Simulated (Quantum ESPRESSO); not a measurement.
# Magnetic state of FeBO3 from several starts, part 2 of 3

Does FeBO3 prefer parallel or opposed moments?

Quantum ESPRESSO 7.5; PBEsol with U = 4.5 eV on Fe d (ortho-atomic projectors); plane waves with GBRV 1.5 PBEsol potentials, no spin-orbit coupling.

So far, absolute magnetization (μB): step 2 (run 1, typed as ferro ++) 10.0.

### 3. Run 2 (antiferro +−)

pw.in

```
&CONTROL
  calculation = 'scf'
  prefix = 'pwscf'
  outdir = './tmp'
  pseudo_dir = './pseudo'
  disk_io = 'nowf'
/
&SYSTEM
  ibrav = 0
  celldm(1) = 8
  nat = 10
  ntyp = 4
  ecutwfc = 40
  ecutrho = 280
  nbnd = 50
  occupations = 'smearing'
  smearing = 'fd'
  degauss = 0.00367493
  nspin = 2
  starting_magnetization(1) = 0.25
  starting_magnetization(2) = -0.25
  starting_magnetization(3) = 0
  starting_magnetization(4) = 0
/
&ELECTRONS
  conv_thr = 2d-08
  electron_maxstep = 150
  mixing_beta = 0.3
/
ATOMIC_SPECIES
Fe1    55.8450 fe_pbesol_v1.5.uspp.F.UPF
Fe2    55.8450 fe_pbesol_v1.5.uspp.F.UPF
B      10.8100 b_pbesol_v1.4.uspp.F.UPF
O      15.9990 o_pbesol_v1.2.uspp.F.UPF
CELL_PARAMETERS alat
   0.5463670657824    0.3154451724974    1.1411583635084
  -0.5463670657824    0.3154451724974    1.1411583635084
   0.0000000000000   -0.6308903450185    1.1411583635084
ATOMIC_POSITIONS crystal
Fe1     0.0000000000    0.0000000000    0.0000000000
Fe2     0.5000000000    0.5000000000    0.5000000000
B       0.2500000000    0.2500000000    0.2500000000
B       0.7500000000    0.7500000000    0.7500000000
O       0.5481000000    0.9519000000    0.2500000000
O       0.2500000000    0.5481000000    0.9519000000
O       0.9519000000    0.2500000000    0.5481000000
O       0.4519000000    0.0481000000    0.7500000000
O       0.7500000000    0.4519000000    0.0481000000
O       0.0481000000    0.7500000000    0.4519000000
K_POINTS automatic
6 6 6 0 0 0
HUBBARD {ortho-atomic}
U Fe1-3d 4.5000
U Fe2-3d 4.5000
```

Run with:

```
OMP_NUM_THREADS=1 mpirun -n 4 pw.x -nk 4 -in pw.in > pw.out
```

The program printed:

```text
[banner, memory and clock lines left out]
Program PWSCF v.7.5 starts

     Message from routine setup:
     using ibrav=0 with symmetry is DISCOURAGED, use correct ibrav instead

     bravais-lattice index     =            0
     lattice parameter (alat)  =       8.0000  a.u.
     unit-cell volume          =     604.1928 (a.u.)^3
     number of atoms/cell      =           10
     number of atomic types    =            4
     number of electrons       =        74.00
     number of Kohn-Sham states=           50
     kinetic-energy cutoff     =      40.0000  Ry
     charge density cutoff     =     280.0000  Ry
     scf convergence threshold =      2.0E-08
     mixing beta               =       0.3000
     number of iterations used =            8  plain     mixing
     Exchange-correlation= SLA  PW   PSX  PSC
                           (   1   4  10   8   0   0   0)
     Hubbard projectors: ortho-atomic
     Hubbard parameters of DFT+U (Dudarev formulation) in eV:
     U(Fe1-3d) =  4.5000
     U(Fe2-3d) =  4.5000

     Internal variables: lda_plus_u =T, lda_plus_u_kind = 0

     Internal variables: orbital_resolved =F, hub_pot_fix =F, apply_U = F

     celldm(1)=   8.000000  celldm(2)=   0.000000  celldm(3)=   0.000000
     celldm(4)=   0.000000  celldm(5)=   0.000000  celldm(6)=   0.000000

     crystal axes: (cart. coord. in units of alat)
               a(1) = (   0.546367   0.315445   1.141158 )
               a(2) = (  -0.546367   0.315445   1.141158 )
               a(3) = (   0.000000  -0.630890   1.141158 )

     reciprocal axes: (cart. coord. in units 2 pi/alat)
               b(1) = (  0.915136  0.528354  0.292101 )
               b(2) = ( -0.915136  0.528354  0.292101 )
               b(3) = (  0.000000 -1.056708  0.292101 )

     PseudoPot. # 1 for Fe read from file:
     fe_pbesol_v1.5.uspp.F.UPF
     Pseudo is Ultrasoft + core correction, Zval = 16.0

     PseudoPot. # 2 for Fe read from file:
     fe_pbesol_v1.5.uspp.F.UPF
     Pseudo is Ultrasoft + core correction, Zval = 16.0

     PseudoPot. # 3 for B  read from file:
     b_pbesol_v1.4.uspp.F.UPF
     Pseudo is Ultrasoft + core correction, Zval =  3.0

     PseudoPot. # 4 for O  read from file:
     o_pbesol_v1.2.uspp.F.UPF
     Pseudo is Ultrasoft + core correction, Zval =  6.0

     atomic species   valence    mass     pseudopotential
     Fe1              16.00    55.84500     Fe( 1.00)
     Fe2              16.00    55.84500     Fe( 1.00)
     B                 3.00    10.81000     B ( 1.00)
     O                 6.00    15.99900     O ( 1.00)

     Starting magnetic structure
     atomic species   magnetization
     Fe1             0.250
     Fe2            -0.250
     B               0.000
     O               0.000

      6 Sym. Ops., with inversion, found

   Cartesian axes

     site n.     atom                  positions (alat units)
         1        Fe1    tau(   1) = (   0.0000000   0.0000000   0.0000000  )
         2        Fe2    tau(   2) = (   0.0000000  -0.0000000   1.7117375  )
         3        B      tau(   3) = (   0.0000000  -0.0000000   0.8558688  )
         4        B      tau(   4) = (   0.0000000  -0.0000000   2.5676063  )
         5        O      tau(   5) = (  -0.2206230   0.3154452   1.9970271  )
         6        O      tau(   6) = (  -0.1628720  -0.3487877   1.9970271  )
         7        O      tau(   7) = (   0.3834950   0.0333426   1.9970271  )
         8        O      tau(   8) = (   0.2206230  -0.3154452   1.4264480  )
         9        O      tau(   9) = (   0.1628720   0.3487877   1.4264480  )
        10        O      tau(  10) = (  -0.3834950  -0.0333426   1.4264480  )

     number of k points=    40  Fermi-Dirac smearing, width (Ry)=  0.0037
                       cart. coord. in units 2pi/alat
        k(    1) = (   0.0000000   0.0000000   0.0000000), wk =   0.0046296
        k(    2) = (   0.0000000  -0.1761179   0.0486835), wk =   0.0277778
        k(    3) = (   0.0000000  -0.3522359   0.0973670), wk =   0.0277778
        k(    4) = (  -0.0000000   0.5283538  -0.1460504), wk =   0.0138889
        k(    5) = (  -0.1525226  -0.0880590   0.0973670), wk =   0.0277778
        [... 35 further k-points ...]

     Dense  grid:    47815 G-vectors     FFT dimensions: (  60,  60,  60)

     Smooth grid:    20671 G-vectors     FFT dimensions: (  45,  45,  45)

     Check: negative core charge=   -0.000027
     Generating pointlists ...
     new r_m :   0.1976 (alat units)  1.5811 (a.u.) for type    1
     new r_m :   0.1976 (alat units)  1.5811 (a.u.) for type    2
     new r_m :   0.1344 (alat units)  1.0750 (a.u.) for type    3
     new r_m :   0.1344 (alat units)  1.0750 (a.u.) for type    4

     Initial potential from superposition of free atoms

     starting charge      71.9994, renormalised to      74.0000

     STARTING HUBBARD OCCUPATIONS:

     =================== HUBBARD OCCUPATIONS ===================
     ------------------------ ATOM    1 ------------------------
     Tr[ns(  1)] (up, down, total) =   5.00000  0.00000  5.00000
     Atomic magnetic moment for atom   1 =   5.00000
     [... lines left out ...]
     ------------------------ ATOM    2 ------------------------
     Tr[ns(  2)] (up, down, total) =   0.00000  5.00000  5.00000
     Atomic magnetic moment for atom   2 =  -5.00000
     [... lines left out ...]
     Number of occupied Hubbard levels =   10.0000

     Atomic wfc used for Hubbard projectors are orthogonalized

     Starting wfcs are   58 randomized atomic wfcs

     Self-consistent Calculation

     iteration #  1     ecut=    40.00 Ry     beta= 0.30
     Davidson diagonalization with overlap
     ethr =  1.00E-02,  avg # of iterations =  3.4

     =================== HUBBARD OCCUPATIONS ===================
     ------------------------ ATOM    1 ------------------------
     Tr[ns(  1)] (up, down, total) =   4.95822  0.27268  5.23090
     Atomic magnetic moment for atom   1 =   4.68554
     [... lines left out ...]
     ------------------------ ATOM    2 ------------------------
     Tr[ns(  2)] (up, down, total) =   0.27268  4.95825  5.23093
     Atomic magnetic moment for atom   2 =  -4.68557
     [... lines left out ...]
     Number of occupied Hubbard levels =   10.4618

     total energy              =    -706.42239727 Ry
     estimated scf accuracy    <       1.57748614 Ry

     total magnetization       =    -0.00 Bohr mag/cell
     absolute magnetization    =     9.49 Bohr mag/cell

     iteration #  2     ecut=    40.00 Ry     beta= 0.30
     Davidson diagonalization with overlap
     ethr =  2.13E-03,  avg # of iterations =  2.0

     total energy              =    -706.70487208 Ry
     estimated scf accuracy    <       0.12371685 Ry

     total magnetization       =    -0.00 Bohr mag/cell
     absolute magnetization    =     8.77 Bohr mag/cell

     [... further iterations left out ...]

     iteration # 11     ecut=    40.00 Ry     beta= 0.30
     Davidson diagonalization with overlap
     ethr =  2.52E-09,  avg # of iterations =  1.6

     total energy              =    -706.72821221 Ry
     estimated scf accuracy    <       0.00000008 Ry

     total magnetization       =     0.00 Bohr mag/cell
     absolute magnetization    =     8.96 Bohr mag/cell

     iteration # 12     ecut=    40.00 Ry     beta= 0.30
     Davidson diagonalization with overlap
     ethr =  1.13E-10,  avg # of iterations =  2.0

     Magnetic moment per site  (integrated on atomic sphere of radius R)
     atom   1 (R=0.198)  charge= 13.0162  magn=  4.0137
     atom   2 (R=0.198)  charge= 13.0162  magn= -4.0137
     atom   3 (R=0.134)  charge=  0.7588  magn=  0.0000
     atom   4 (R=0.134)  charge=  0.7588  magn=  0.0000
     atom   5 (R=0.134)  charge=  3.6635  magn=  0.0000
     atom   6 (R=0.134)  charge=  3.6635  magn=  0.0000
     atom   7 (R=0.134)  charge=  3.6635  magn=  0.0000
     atom   8 (R=0.134)  charge=  3.6635  magn=  0.0000
     atom   9 (R=0.134)  charge=  3.6635  magn=  0.0000
     atom  10 (R=0.134)  charge=  3.6635  magn=  0.0000

     End of self-consistent calculation

     =================== HUBBARD OCCUPATIONS ===================
     ------------------------ ATOM    1 ------------------------
     Tr[ns(  1)] (up, down, total) =   4.97748  0.67346  5.65095
     Atomic magnetic moment for atom   1 =   4.30402
     [... lines left out ...]
     ------------------------ ATOM    2 ------------------------
     Tr[ns(  2)] (up, down, total) =   0.67346  4.97748  5.65094
     Atomic magnetic moment for atom   2 =  -4.30402
     [... lines left out ...]
     Number of occupied Hubbard levels =   11.3019

     [... lines left out ...]
     the Fermi energy is     9.4810 ev

!    total energy              =    -706.72821229 Ry
     estimated scf accuracy    <          4.5E-09 Ry
     smearing contrib. (-TS)   =      -0.00000000 Ry
     internal energy E=F+TS    =    -706.72821229 Ry

     The total energy is F=E-TS. E is the sum of the following terms:
     one-electron contribution =    -373.53997825 Ry
     hartree contribution      =     223.39188603 Ry
     xc contribution           =    -107.29209783 Ry
     ewald contribution        =    -449.47652747 Ry
     Hubbard energy            =       0.18850522 Ry

     total magnetization       =    -0.00 Bohr mag/cell
     absolute magnetization    =     8.96 Bohr mag/cell

     convergence has been achieved in  12 iterations
```

The job ended after 61 s (4 MPI ranks of Intel Xeon Platinum 8488C (Sapphire Rapids), shared host; peak memory 0.78 GiB).

Spin moment in the atom's sphere by atom:

| atom | spin moment in the atom's sphere (μB) |
| --- | --- |
| Fe1 | 4.01 |
| Fe2 | -4.01 |
| B3 | 0.00 |
| B4 | 0.00 |
| O5 | 0.00 |
| O6 | 0.00 |
| O7 | 0.00 |
| O8 | 0.00 |
| O9 | 0.00 |
| O10 | 0.00 |

Numbers from this step:

| Item | Value |
| --- | --- |
| smearing term TS | 6.77e-11 eV |
| magnetization | 0 μB |
| absolute magnetization | 8.959 μB |
| final state | antiferromagnetic |

Spin density in the ac plane of the conventional cell at fractional y = 0.333, with atoms of Fe and B and O within 0.2 Å of it.

Ten even steps from '0' (-6.9 e/Å³) to '9' (6.9 e/Å³), each cell a mean:
```
44554555444454
55544554555544
55445555555555
54444555797555
44445555686555
54455555555555
44555444555455
55444455555555
44444455555555
44444455555555
55555544444444
55554444444444
54455545555544
55444554444544
45544444444444
55555444202444
45555544313444
44455444444444
44455445444555
55544444444444
55555444444444
55555444444445
44444555555554
54444555555555
```
Columns run along a (4.6 Å), rows up along c (14.5 Å), edges of the conventional cell, whose origin can differ from the input's. Atoms in or near the plane, at fractional coordinates: Fe at (0.67, 0.83), Fe at (0.67, 0.33), B at (0.67, 0.08), B at (0.67, 0.58), O at (0.96, 0.08), O at (0.00, 0.75), O at (0.04, 0.42), O at (0.37, 0.58), O at (0.33, 0.92), O at (0.30, 0.25).

Valence density in the ac plane of the conventional cell at fractional y = 0.333, with atoms of Fe and B and O within 0.2 Å of it. It is the smooth field of the valence electrons, not physical close to the nuclei.

Ten steps, logarithmic in the rise over the least value, from '_' (0 e/Å³) to '@' (20 e/Å³), each cell a mean:
```
____..::----..______________
__..--**##**==::____________
__..--++****==::--==--..____
______..::::::==%%@@@@++..__
--::..______..==##@@%%==::--
##**==..______....::::::==**
**++--..______________..--++
::::..__________________....
______::------::........____
____..==**##**==--::::::..__
____..--****++==--::::::..__
______..::::....____________
----..__________________..::
##**==..______________..==**
**++--..______..--==--::--++
::....______..==%%@@@@++::::
____..::----::==%%@@%%==..__
__..--**##**==::::::::..____
__..--++****--..____________
____....::....______________
--::..________........::::--
##==::______..::::::--==**##
**==..______..::::::::==++**
::..__________________....::
```
Columns run along a (4.6 Å), rows up along c (14.5 Å), edges of the conventional cell, whose origin can differ from the input's. Atoms in or near the plane, at fractional coordinates: Fe at (0.67, 0.83), Fe at (0.67, 0.33), B at (0.67, 0.08), B at (0.67, 0.58), O at (0.96, 0.08), O at (0.00, 0.75), O at (0.04, 0.42), O at (0.37, 0.58), O at (0.33, 0.92), O at (0.30, 0.25).

### 4. The states side by side

An order is kept where moments of 0.15 μB or more survive with the typed signs; meshes match where a doubled cell samples the same k points as the first cell.

Orders:

| start | final state | typed order kept | energy over the lowest (meV a seeded atom) | largest site moment (μB) | net moment (μB a cell of the first run) | mesh matched | CPU time (s) |
| --- | --- | --- | --- | --- | --- | --- | --- |
| ferro ++ | ferromagnetic | yes | 125.4 | 4.065 | 10 | yes | 224.5 |
| antiferro +- | antiferromagnetic | yes | 0 | 4.014 | 0 | yes | 241.1 |

### 5. The lowest state again, with its states saved

Changes to pw.in since step 3:

```diff
@@ -5,3 +5,3 @@
   pseudo_dir = './pseudo'
-  disk_io = 'nowf'
+  disk_io = 'low'
 /
@@ -14,3 +14,3 @@
   ecutrho = 280
-  nbnd = 50
+  nbnd = 54
   occupations = 'smearing'
```

The program printed:

```text
     [... lines left out ...]
Program PWSCF v.7.5 starts
     [... lines left out ...]
     number of atoms/cell      =           10
     [... lines left out ...]
     number of electrons       =        74.00
     number of Kohn-Sham states=           54
     kinetic-energy cutoff     =      40.0000  Ry
     charge density cutoff     =     280.0000  Ry
     scf convergence threshold =      2.0E-08
     [... lines left out ...]
      6 Sym. Ops., with inversion, found
     [... lines left out ...]
     number of k points=    40  Fermi-Dirac smearing, width (Ry)=  0.0037
     [... lines left out ...]
     iteration # 11     ecut=    40.00 Ry     beta= 0.30
     [... lines left out ...]
     Magnetic moment per site  (integrated on atomic sphere of radius R)
     atom   1 (R=0.198)  charge= 13.0162  magn=  4.0137
     atom   2 (R=0.198)  charge= 13.0161  magn= -4.0137
     atom   3 (R=0.134)  charge=  0.7588  magn=  0.0000
     atom   4 (R=0.134)  charge=  0.7588  magn=  0.0000
     atom   5 (R=0.134)  charge=  3.6635  magn=  0.0000
     atom   6 (R=0.134)  charge=  3.6635  magn=  0.0000
     atom   7 (R=0.134)  charge=  3.6635  magn=  0.0000
     atom   8 (R=0.134)  charge=  3.6635  magn=  0.0000
     atom   9 (R=0.134)  charge=  3.6635  magn=  0.0000
     atom  10 (R=0.134)  charge=  3.6635  magn=  0.0000
     [... lines left out ...]
     Tr[ns(  1)] (up, down, total) =   4.97748  0.67344  5.65092
     [... lines left out ...]
     Tr[ns(  2)] (up, down, total) =   0.67343  4.97748  5.65091
     [... lines left out ...]
     the Fermi energy is     9.3887 ev
!    total energy              =    -706.72821229 Ry
     estimated scf accuracy    <          9.3E-09 Ry
     smearing contrib. (-TS)   =      -0.00000000 Ry
     [... lines left out ...]
     total magnetization       =     0.00 Bohr mag/cell
     absolute magnetization    =     8.96 Bohr mag/cell
     convergence has been achieved in  11 iterations
```

The job ended after 62 s (4 MPI ranks; peak memory 0.81 GiB).

Numbers from this step:

* smearing term TS: 1.37e-11 eV
* magnetization: 0 μB
* absolute magnetization: 8.959 μB
* final state: antiferromagnetic
* largest moment: 4.014 μB

(Continued in part 3 of 3.)

[Logs and program files are shortened in this print: banners, set-up blocks, solver, clock and traceback lines can be left out without a mark of their own.]

[Logs are printed without paths, hosts, clocks, repeated set-up lines and the standing remarks that a program may print on its own settings, such as how far it seeks lower states.]

[Hosts, paths, dates, database ids (printed as entryN), source tags and the programs' standing remarks are cut or masked in the printed files.]

[Where a cell is said to come from a database of computed structures, the database is the Materials Project.]
